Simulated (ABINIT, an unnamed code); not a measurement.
KMgH3 (Pm-3m), treated twice.

```xyz
5
Lattice="4.0250 0.0000 0.0000 0.0000 4.0250 0.0000 0.0000 0.0000 4.0250" Properties=species:S:1:pos:R:3 pbc="T T T"
K     0.0000    0.0000    0.0000
Mg    2.0125    2.0125    2.0125
H     0.0000    2.0125    2.0125
H     2.0125    0.0000    2.0125
H     2.0125    2.0125    0.0000
```

The cell and positions come from the Crystallography Open Database and are kept as given unless a step says otherwise.

The first (ABINIT, G0W0 on LDA, norm-conserving files, 2×2×2 mesh, 54 bands, screening to 114.3 eV, Godby-Needs plasmon pole) moved the gap on the mesh from 2.05 eV to 4.17 eV.

What gap does the second give (ABINIT, G0W0 on LDA, norm-conserving files, 2×2×2 mesh, 116 bands, screening to 176.9 eV, Godby-Needs plasmon pole)?

4.24 eV, that is +0.07 eV from the first. More bands and a higher cutoff deepen the correlation part, unequally for the two edges.

In the G0W0 run levels were corrected at 3 k points alone, so a gap called «on the mesh» is the least over those, and an edge elsewhere would be missed.

The 2×2×2 mesh is coarse for this cell, which bears on the long-range parts of exchange and screening.

Measured cost of this study's runs, whether or not they are used above (ABINIT, LDA, KMgH3, 5 atoms, cutoff 38 Ha), all on 1 thread of Arm Neoverse V1, shared host:

| run | k-mesh | bands | screening cutoff | frequencies | wall time |
| --- | --- | --- | --- | --- | --- |
| SCF | 6×6×6 | – | – | – | 46 s |
| states at fixed density | 2×2×2 | 126 | – | – | 64 s |
| screening | 2×2×2 | 54 | 4.2 Ha | plasmon pole | 8.2 s |
| G0W0 self-energy | 2×2×2 | 54 | 4.2 Ha | plasmon pole | 10 s |
| screening | 2×2×2 | 116 | 6.5 Ha | plasmon pole | 23 s |
| G0W0 self-energy | 2×2×2 | 116 | 6.5 Ha | plasmon pole | 55 s |

Each time is that of one step. Some steps read the files of earlier runs, which need not all be listed here.

[Paths, hosts, dates, memory and timing lines, banners, echoed tables and standing remarks are left out of the program output.]

[Logs are printed without paths, hosts, clocks, repeated set-up lines and the standing remarks that a program may print on its own settings, such as how far it seeks lower states.]

[Runs of the session that timed out or met a known fault of the program may be left out.]

[Hosts, paths, dates, database ids (printed as entryN), source tags and the programs' standing remarks are cut or masked in the printed files.]

[G0W0 gaps are taken among the corrected bands and points alone; a level outside them can change the order at an edge.]

[Where the unnamed code stands beside ABINIT at settings called matched, ABINIT's density can come from a denser mesh and the files from another edition; pairs whose starting gaps differed by over 0.03 eV were left out, so agreement reads better than it is.]
